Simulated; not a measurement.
# Diamond (Fd-3m, 2 atoms a cell): given cell or relaxed cell?

Aim: gaps of Diamond (Fd-3m, 2 atoms a cell) at the database cell and after a full relaxation.

Program: an electronic-structure code. Level of theory: PBE, HSE06 and G0W0, plane waves, PAW. Results are calculated unless marked as measured.

**The experiments to reproduce.**

- Gap 5.47 eV: experimental band gap used as input; bulk crystal (quoted in “Enhanced Electron Emission Performance and Air‐Surface Stability in ScO‐Terminated Diamond for Thermionic Energy Converters”, 2024, pmc:11600692).

- Gap 5.5 eV: band gap, experimental literature value; bulk crystal (quoted in “Fermi level pinning by defects can explain the large reported carbon 1s binding energy variations in diamond”, 2019, arxiv:1902.02958).

### Step 1. The starting structure

Symmetry: Fd-3m, No. 227, cubic system. Conventional cell: a = 3.567 Å, b = 3.567 Å, c = 3.567 Å, α = 90.00°, β = 90.00°, γ = 90.00°. Nearest to C lie 4 C at 1.54 Å.

The cell and positions come from the Crystallography Open Database and are kept as given unless a step says otherwise.

### Step 2. PBE bands at the given cell

The cheap functional maps the bands first; the places of the edges decide which points the dearer methods must see.

This step: DFT, PBE, plane waves, PAW; PAW set soft_1.

The input, input.yaml:

```yaml
crystal:
  lattice:
    - [0.0, 1.78337, 1.78337]
    - [1.78337, 0.0, 1.78337]
    - [1.78337, 1.78337, 0.0]
  atoms:
    - { symbol: C, position: [0.0, 0.0, 0.0] }
    - { symbol: C, position: [0.25, 0.25, 0.25] }
kpoints:
  mp_grid: { grid: [12, 12, 12] }
  band_path:
    path:
      - [[0.0, 0.0, 0.0], [0.5, 0.0, 0.5], [0.625, 0.25, 0.625]]
      - [[0.375, 0.375, 0.75], [0.0, 0.0, 0.0], [0.5, 0.5, 0.5], [0.5, 0.25, 0.75], [0.5, 0.0, 0.5]]
    npoints: 10
hamiltonian:
  xc: pbe
  pseudopotentials: { kind: paw, paw: { folder: soft_1 } }
scf:
  occupations: { method: fermi_dirac, width: 0.02 }
  n_extra_bands: 4
output:
  eigenvalues: true
  forces: true
  stress: true
  write_density: true
  write_potential: true
  elf: true
  volumetric_format: npy
```

On the command line:

```sh
dft run input.yaml --threads 3 --pin off --max-ram 92160MiB --backend cuda --events-out ev --progress --plain --runs-dir out --devices 1 --max-vram 13GiB
```

Numbers of over 12 decimals in the logs are rounded to 6 here.

Output:

```text
scf.n_extra_bands = 4 over 4 filled bands (N_el = 8.0): the run solves 8 bands
GPUs: using 1 of 1 available (devices: 1).
Engine: dft, x86_64-unknown-linux-gnu
Pseudopotentials: kind: paw
Pseudopotential: C, paw, valence charge 4, recommended cutoff 420 eV (normal), soft_1/C.paw
Functional definition: PBE
  parameter kappa = 0.804
  parameter beta = 0.066725
  exchange = pbe_x(kappa = kappa, mu = beta*pi^2/3)
  correlation = pbe_c(beta = beta)
device memory: the entry about to start is reckoned to put 1.2 GiB on a device that reports 40.5 GiB free (of which the cap on the GPU budget leaves the run 13.0 GiB)
GPU FFT provider: cuFFT
GPU libraries: cuBLAS 13.8.2, cuFFT 12.4.0, cuSOLVER 12.3.4
Crystal: 2 atoms, lattice volume = 11.344 Å³
Basis set: ecut = 420 eV, 229 PW (Γ), exchange–correlation on 36×36×36 points (8 copies of the dense FFT grid, shifted against one another)
Bands: 8, of which v1, the nominal top of the filled ones, is band 4 counted from 1 (3 counted from 0)
Symmetry: 48 space group operations
Space group: Fd-3m (ITA 227), of the structure as read, at distance tolerance 2.2e-5 Å
k-points: 72 of 1728
Non-local potential: C, projectors of the file, l = 0: 2, l = 1: 2, l = 2: 1
PAW form: soft (Blöchl's): semilocal exchange-correlation on the pseudo side does not see the compensation charge
PAW one-centre angular grid: C, 110 points (default); XC on 64 Gauss nodes
Initial density: superposition of atomic densities (chi_scale 0.1, normalization cell)
Initial wavefunctions: pseudopotential atomic-orbital guess
GPU buffer pool allocated for 5832 grid points (all kernels)
GPU transforms: local potential and band sums: pruned to the plane-wave sphere, on 18×18×18
Functional: x = pbe(κ = 0.804, μ = 0.219515), c = pbe(β = 0.066725)
SCF iter   1: F=—  HF=-502.168165 eV  |F-HF|=—  |Δ(HF+E_count)|=         —  Δρ=1.39e-1  dr2=1.54e0  ethr=3.10e-3  ⟨swp⟩=4.5  Hψ=3839  notcnv=0
preconditioner: auto → none  [insulator: Δε(μ)=4.800 eV  Ē_g=19.616 eV  σ=0.020 eV  W_gap=1.00  n_scr=0 (ndim 8)  ℏωp=31.2 eV  f_vac=0.000  D(μ)=0.00/eV (n_scr^D=0)  ε∞_Penn≈3.5]
SCF iter   2: F=—  HF=-501.688410 eV  |F-HF|=—  |Δ(HF+E_count)|=   4.80e-1  Δρ=6.02e-2  dr2=2.76e-1  ethr=3.10e-3  ⟨swp⟩=2.9  Hψ=1676  notcnv=0
SCF iter   3: F=—  HF=-501.613928 eV  |F-HF|=—  |Δ(HF+E_count)|=   7.45e-2  Δρ=3.97e-3  dr2=6.65e-4  ethr=3.10e-3  ⟨swp⟩=3.0  Hψ=1152  notcnv=0
SCF iter   4: F=—  HF=-501.614534 eV  |F-HF|=—  |Δ(HF+E_count)|=   6.05e-4  Δρ=3.26e-4  dr2=3.86e-6  ethr=8.31e-6  ⟨swp⟩=2.3  Hψ=1127  notcnv=0
SCF iter   5: F=—  HF=-501.614533 eV  |F-HF|=—  |Δ(HF+E_count)|=   9.93e-7  Δρ=2.68e-5  dr2=2.59e-8  ethr=4.82e-8  ⟨swp⟩=2.2  Hψ=809  notcnv=0
SCF iter   6: F=-501.614533 eV  HF=-501.614533 eV  |F-HF|=9.72e-12  |Δ(HF+E_count)|=   5.84e-8  Δρ=8.34e-7  dr2=3.68e-11  ethr=3.24e-10  ⟨swp⟩=4.8  Hψ=2694  notcnv=0
SCF 1 converged in 6 iterations: F = -501.614533 eV  dr2 = 3.68e-11
[...]
device memory: the entry about to start is reckoned to put 0.5 GiB on a device that reports 38.5 GiB free (of which the cap on the GPU budget leaves the run 13.0 GiB)
NSCF: frozen V_eff on 62 k-points, pencils in batches of 32, up to order 40
SCF converged after 6 iterations
Free energy (F): -501.614533 eV
Harris-Foulkes:  -501.614533 eV  (|F-HF|=9.72e-12)
Internal energy: -501.614533 eV  (E = F + TS)
E sigma→0 (E₀):  -501.614533 eV
Fermi energy:    15.420066 eV
--- Per-component energies (eV) ---
  E_band       = 34.934780
  E_kinetic    = 179.777727
  E_local      = -110.384971  (includes V_loc(G=0)·N_el)
  E_nonlocal   = 45.825680
  E_hartree    = 26.463282
  E_xc         = -95.425949
  E_vxc        = -117.854528  (∫ρ·V_xc dr)
  E_paw        = -199.908982  (= ΣΔE_a)
  E_vpaw       = -15.355682  (= ΣTr[D̂ρ^β])
  E_aug_tail   = 0.000043  (compensation charges beyond the density's cutoff)
  E_ewald      = -347.961363
  E_smearing   = -0.000000  (= −TS)
  E_closure    = 0.000000  (closes the sum)
  Σ components = -501.614533   (vs F -501.614533, Δ=0.00e0)
--- Forces (eV/Å), atoms counted from 1 ---
  atom   1  C     -0.00000000    -0.00000000    -0.00000000
  atom   2  C     -0.00000000    -0.00000000     0.00000000
  max |Σ_I F_I| component: 1.85e-16 eV/Å
--- Stress (GPa, compression-positive) ---
        1.793653       0.000000       0.000000
       -0.000000       1.793653       0.000000
       -0.000000       0.000000       1.793653
  P = ⅓ Tr σ = 1.7937 GPa (17.937 kbar)
--- Band table (eV; the first three rows and the last of 72) ---
  k-point 0: bands = ["-8.1404", "13.3471", "13.3471", "13.3471", "18.9394", "18.9394", "18.9394", "26.5974"]
  k-point 1: bands = ["-7.9480", "12.1206", "13.0238", "13.0238", "19.3615", "19.3615", "19.6521", "26.7646"]
  k-point 2: bands = ["-7.3733", "9.5897", "12.3217", "12.3217", "20.2790", "20.2790", "20.7346", "27.2470"]
  k-point 71: bands = ["1.3675", "1.3675", "5.0184", "5.0184", "23.9674", "23.9674", "25.6376", "25.6376"]
```

Elapsed: 12 s, on 1 × NVIDIA H100 80GB HBM3 (shared by 6 runs) with 3 threads of AMD EPYC 7R13 (Zen 3), shared host; peak memory 0.88 GiB.

Numbers from this step:

```yaml
pressure: 1.794 GPa
filled_bands: 4
gap: 4.141 eV
valence_top_at: Γ
conduction_bottom_at: k = (0.350, 0.000, 0.350)
least_direct_gap: 5.592 eV
```

The gap is indirect, with the least direct gap 1.45 eV higher.

### Step 3. Relaxing cell and ions

Gaps follow bond lengths, so the structure is brought to rest first.

input.yaml, the sections that differ from step 2:

```yaml
kpoints:
  mp_grid: { grid: [10, 10, 10] }
scf:
  occupations: { method: fermi_dirac, width: 0.02 }
relax:
  f_tol: 0.01
  max_steps: 60
  cell: {}
output:
  write_density: true
  write_potential: true
  elf: true
  volumetric_format: npy
# crystal, hamiltonian: as in step 2
```

Output:

```text
GPUs: using 1 of 1 available (devices: 1).
[...]
GPU FFT provider: cuFFT
GPU libraries: cuBLAS 13.8.2, cuFFT 12.4.0, cuSOLVER 12.3.4
Crystal: 2 atoms, lattice volume = 11.344 Å³
Basis set: ecut = 420 eV, 229 PW (Γ), exchange–correlation on 36×36×36 points (8 copies of the dense FFT grid, shifted against one another)
Bands: 8, of which v1, the nominal top of the filled ones, is band 4 counted from 1 (3 counted from 0)
Symmetry: 48 space group operations
[...]
k-points: 47 of 1000
[...]
GPU buffer pool allocated for 5832 grid points (all kernels)
[...]
SCF iter   1: F=—  HF=-502.168011 eV  |F-HF|=—  |Δ(HF+E_count)|=         —  Δρ=1.39e-1  dr2=1.54e0  ethr=3.10e-3  ⟨swp⟩=4.2  Hψ=2512  notcnv=0
[...]
SCF iter   6: F=-501.614359 eV  HF=-501.614359 eV  |F-HF|=4.09e-12  |Δ(HF+E_count)|=   5.80e-8  Δρ=7.76e-7  dr2=3.96e-11  ethr=3.22e-10  ⟨swp⟩=4.8  Hψ=1757  notcnv=0
SCF 1 converged in 6 iterations: F = -501.614359 eV  dr2 = 3.96e-11
[...]
relax step   1: F+E_penalty+E_count = -501.61435894 eV  Δ(F+E_penalty+E_count) = +0.000e0 eV  max|allowed force component| = 6.476e-17 eV/Å  Δτ_max = 0.0000 Å  P = +1.785 GPa  Ω = 11.344 Å³  (6 SCF iters, dr2 threshold 1.00e-7 eV, accepted)
[...]
relax step   2: F+E_penalty+E_count = -501.61447029 eV  Δ(F+E_penalty+E_count) = -1.114e-4 eV  max|allowed force component| = 1.573e-16 eV/Å  Δτ_max = 0.0000 Å  P = +0.697 GPa  Ω = 11.371 Å³  energy of the carried Pulay correction = -1.038e-4 eV  (6 SCF iters, dr2 threshold 2.00e-7 eV, accepted)
[...]
relax step   4: F+E_penalty+E_count = -501.61464362 eV  Δ(F+E_penalty+E_count) = -2.009e-4 eV  max|allowed force component| = 1.943e-16 eV/Å  Δτ_max = 0.0000 Å  P = +0.031 GPa  Ω = 11.389 Å³  stress off target by 3.11e-2 GPa  SCF on the basis re-selected at this cell (its energy is not comparable with the rows above)  (7 SCF iters)
basis re-selected at this cell: Δ(F+E_penalty+E_count) = -2.009e-4 eV, ΔP = +0.028 GPa vs the last step (what re-selecting the basis moved, of the pressure what is left beyond the Pulay correction that the steps carried, after the strain that the cell walked since its last selection, with what the two solves' SCF thresholds leave and, on support functions, any second-order correction that the steps lacked; it is no m [...]
SCF converged after 7 iterations
Free energy (F): -501.614644 eV
[...]
Internal energy: -501.614644 eV  (E = F + TS)
E sigma→0 (E₀):  -501.614644 eV
Fermi energy:    15.352211 eV
[...]
--- Stress (GPa, compression-positive) ---
        0.031110       0.000000       0.000000
        0.000000       0.031110      -0.000000
        0.000000      -0.000000       0.031110
  P = ⅓ Tr σ = 0.0311 GPa (0.311 kbar)
--- Band table (eV; the first three rows and the last of 47) ---
[...]
--- Relaxed structure (3 steps of the walk, 3 accepted, 1 SCFs on fresh bases) ---
  F+E_penalty+E_count = -501.61464362 eV   max|allowed force component| = 1.943e-16 eV/Å   (the final SCF, on the basis selected at the relaxed cell)
  cell:  # Å, volume = 11.3894 Å³
    - [0, 1.785761, 1.785761]
    - [1.785761, 0, 1.785761]
    - [1.785761, 1.785761, 0]
  atoms:
    - { symbol: C, position: [0, 0, 0] }
    - { symbol: C, position: [0.25, 0.25, 0.25] }
```

The job ended after 8.5 s (1 × NVIDIA H100 80GB HBM3 (shared by 6 runs) with 3 threads; peak memory 0.89 GiB).

The steps of the relaxation:

| step | energy less that of the first step (eV) | largest force component (eV/Å) | pressure (GPa) | volume (Å³) |
| --- | --- | --- | --- | --- |
| 1 | 0.0000 | 0.0000 | 1.78 | 11.34 |
| 2 | -0.0001 | 0.0000 | 0.70 | 11.37 |
| 3 | -0.0001 | 0.0000 | 0.00 | 11.39 |
| 4* | -0.0003 | 0.0000 | 0.03 | 11.39 |

Relaxation steps marked * repeat the geometry before them on a plane-wave basis chosen anew for their cell, so energy and pressure can jump there.

Forces are held to the 48 operations that the run works with; a distortion that breaks them can't arise in this run.

| conventional cell, symmetrised | before | after | change |
| --- | --- | --- | --- |
| a (Å) | 3.567 | 3.572 | +0.1 % |
| b (Å) | 3.567 | 3.572 | +0.1 % |
| c (Å) | 3.567 | 3.572 | +0.1 % |
| volume (Å³/atom) | 5.67 | 5.69 | +0.4 % |

The relaxed structure:

```xyz
2
Lattice="0.0000 1.7858 1.7858 1.7858 0.0000 1.7858 1.7858 1.7858 0.0000" Properties=species:S:1:pos:R:3 pbc="T T T"
C     0.0000    0.0000    0.0000
C     0.8929    0.8929    0.8929
```

### Step 4. PBE at the relaxed cell

The input, input.yaml:

```yaml
crystal:
  lattice:
    - [0.0, 1.7857609571, 1.7857609571]
    - [1.7857609571, 0.0, 1.7857609571]
    - [1.7857609571, 1.7857609571, 0.0]
  atoms:
    - { symbol: C, position: [0.0, 0.0, 0.0] }
    - { symbol: C, position: [0.25, 0.25, 0.25] }
kpoints:
  mp_grid: { grid: [12, 12, 12] }
  band_path:
    path:
      - [[0.0, 0.0, 0.0], [0.5, 0.0, 0.5], [0.625, 0.25, 0.625]]
      - [[0.375, 0.375, 0.75], [0.0, 0.0, 0.0], [0.5, 0.5, 0.5], [0.5, 0.25, 0.75], [0.5, 0.0, 0.5]]
    npoints: 10
hamiltonian:
  xc: pbe
  pseudopotentials: { kind: paw, paw: { folder: soft_1 } }
scf:
  occupations: { method: fermi_dirac, width: 0.02 }
  n_extra_bands: 4
output:
  eigenvalues: true
  forces: true
  stress: true
  write_density: true
  write_potential: true
  elf: true
  volumetric_format: npy
```

Output:

```text
[...]
GPUs: using 1 of 1 available (devices: 1).
[...]
GPU FFT provider: cuFFT
GPU libraries: cuBLAS 13.8.2, cuFFT 12.4.0, cuSOLVER 12.3.4
Crystal: 2 atoms, lattice volume = 11.389 Å³
Basis set: ecut = 420 eV, 229 PW (Γ), exchange–correlation on 36×36×36 points (8 copies of the dense FFT grid, shifted against one another)
[...]
Free energy (F): -501.614736 eV
[...]
Internal energy: -501.614736 eV  (E = F + TS)
E sigma→0 (E₀):  -501.614736 eV
Fermi energy:    15.342907 eV
[...]
--- Stress (GPa, compression-positive) ---
        0.038890       0.000000       0.000000
       -0.000000       0.038890       0.000000
        0.000000       0.000000       0.038890
  P = ⅓ Tr σ = 0.0389 GPa (0.389 kbar)
--- Band table (eV; the first three rows and the last of 72) ---
[...]
[key lines of the parts left out:]
SCF converged after 6 iterations
```

Run time: 12 s. Hardware: 1 × NVIDIA H100 80GB HBM3 (shared by 6 runs) with 3 threads; peak memory 0.88 GiB; 11 s of CPU time.

This step gave:

```
pressure             : 0.03889 GPa
gap                  : 4.132 eV
valence top at       : Γ
conduction bottom at : k = (0.350, 0.000, 0.350)
least direct gap     : 5.581 eV
```

The gap is indirect, with the least direct gap 1.45 eV higher.

(Part 1 of 2 ends here.)

[Paths, hosts, dates, memory and timing lines, banners, echoed tables and standing remarks are left out of the program output.]

[Logs are printed without paths, hosts, clocks, repeated set-up lines and the standing remarks that a program may print on its own settings, such as how far it seeks lower states.]

[Runs of the session that timed out or met a known fault of the program may be left out.]

[Cells called generated may have been cut or substituted from an entry of the Crystallography Open Database or the Materials Project.]

[Hosts, paths, dates, database ids (printed as entryN), source tags and the programs' standing remarks are cut or masked in the printed files.]
